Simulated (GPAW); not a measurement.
Consider Ni3S2 (R3m).

```xyz
5
Lattice="1.6972 0.9799 6.9071 -1.6972 0.9799 6.9071 0.0000 -1.9598 6.9071" Properties=species:S:1:pos:R:3 pbc="T T T"
Ni    0.0000    0.0000   10.1531
Ni    0.0000    0.0000    0.1913
Ni    0.0000    0.0000   18.5438
S     0.0000    0.0000    2.3380
S     0.0000    0.0000   12.8066
```

Absorber: atom 4, with 1 Ni at 2.15 Å and 3 Ni at 2.16 Å (tetrahedral, site symmetry 3m). Method: GPAW, LDA, excited-electron core hole (neutral cell), 15-atom cell with 5.9 Å between holes, 4×4×3 k points, dipole transitions, Gaussian full width 0.9 eV up to 4 eV, rising linearly to 3.5 eV at 25 eV.

Where do the maxima of the S K edge fall?

Main maxima up to 24 eV above the zero (height): 0.5 eV (1.73), 2.7 eV (0.80), 6.8 eV (1.67) and 17.1 eV (1.17). A K edge sees empty p states; the first features are S p mixed into the empty d states of the Ni neighbours, and the broad ones above probably into the cations' higher empty bands. The total-energy difference is 2457.40 eV. The functional leaves an error in such absolute values: in the free atom LDA prices this hole 9.1 eV below PBE (computed apart), and PBE is itself good to a few eV.

The S K spectrum (energy from the lowest empty level; intensity scaled to a mean of 1 over the first 20 eV; polarised curves are means over the symmetry-equivalent atoms):

```tsv
E (eV)	isotropic	ε ⊥ c	ε ∥ c
-2.0	0.00	0.00	0.00
-1.0	0.01	0.01	0.01
0.0	1.11	1.31	0.70
1.0	1.05	1.41	0.34
2.0	0.41	0.20	0.83
3.0	0.73	0.53	1.12
4.0	0.71	0.29	1.53
5.0	0.91	0.64	1.45
6.0	1.43	1.26	1.78
7.0	1.67	1.86	1.27
8.0	1.41	1.62	0.97
9.0	1.04	1.20	0.73
10.0	0.79	0.93	0.52
11.0	0.77	0.82	0.67
12.0	0.77	0.75	0.79
13.0	0.82	0.74	0.96
14.0	0.93	0.83	1.13
15.0	0.99	0.90	1.17
16.0	1.09	1.06	1.14
17.0	1.17	1.22	1.07
18.0	1.09	1.15	0.98
19.0	0.96	0.99	0.91
20.0	0.92	0.93	0.88
21.0	0.91	0.95	0.83
22.0	0.89	0.94	0.78
23.0	0.85	0.88	0.79
24.0	0.83	0.80	0.89
25.0	0.84	0.74	1.02
26.0	0.87	0.73	1.15
27.0	0.89	0.74	1.20
28.0	0.86	0.74	1.10
29.0	0.77	0.71	0.90
30.0	0.67	0.66	0.68
31.0	0.59	0.61	0.55
32.0	0.57	0.59	0.54
```

The hole lies in one spin channel, while the script sums the empty states of both and takes the lower zero; where the two channels are split, this blurs and shifts the curve. The unit cell's mesh shows no gap over 0.35 eV. That is right for a metallic compound; for a small-gap or correlated insulator it would be the fault of the functional or of the assumed magnetic order, and the hole would be screened too well. The crystal has 2 inequivalent S sites and not all are shown here, while a measurement adds them all. The starting moments shrank to 0.00 μB or less, so this is hardly a magnetic state. The holes are only 5.9 Å apart, so the shape is probably not converged with cell size; no larger cell was run here. The mesh is coarse (0.32 Å⁻¹ between points), so small maxima may be mesh ripples. The structure is a computed Materials Project entry and may be a hypothetical form.

What the underlying runs cost (GPAW, LDA, spin-polarised, Ni3S2, cutoff 430 eV), all on 4 MPI ranks of Intel Xeon Platinum 8375C at 2.90GHz (Ice Lake), shared host:

| run | atoms | k-mesh | spectrum's k-mesh | empty bands | core hole | wall time |
| --- | --- | --- | --- | --- | --- | --- |
| SCF | 5 | 8×8×8 | – | – | – | 4.4 min |
| core-level spectrum | 15 | 3×3×3 | 4×4×3 | 171 | XCH | 6 min |

[Banner, clock and machine lines of the logs are left out without a mark of their own.]

[Logs are printed without paths, hosts, clocks, repeated set-up lines and the standing remarks that a program may print on its own settings, such as how far it seeks lower states.]

[Hosts, paths, dates, database ids (printed as entryN), source tags and the programs' standing remarks are cut or masked in the printed files.]

[Lists of maxima count a maximum above −3 eV only where it reaches 4 % of the highest in the window and stands out from its surroundings by 2 % of it (1.5 % where it reaches 55 %); shoulders and weaker maxima are passed over, and of the rest the first, up to two pre-edge ones and the few strongest are named.]
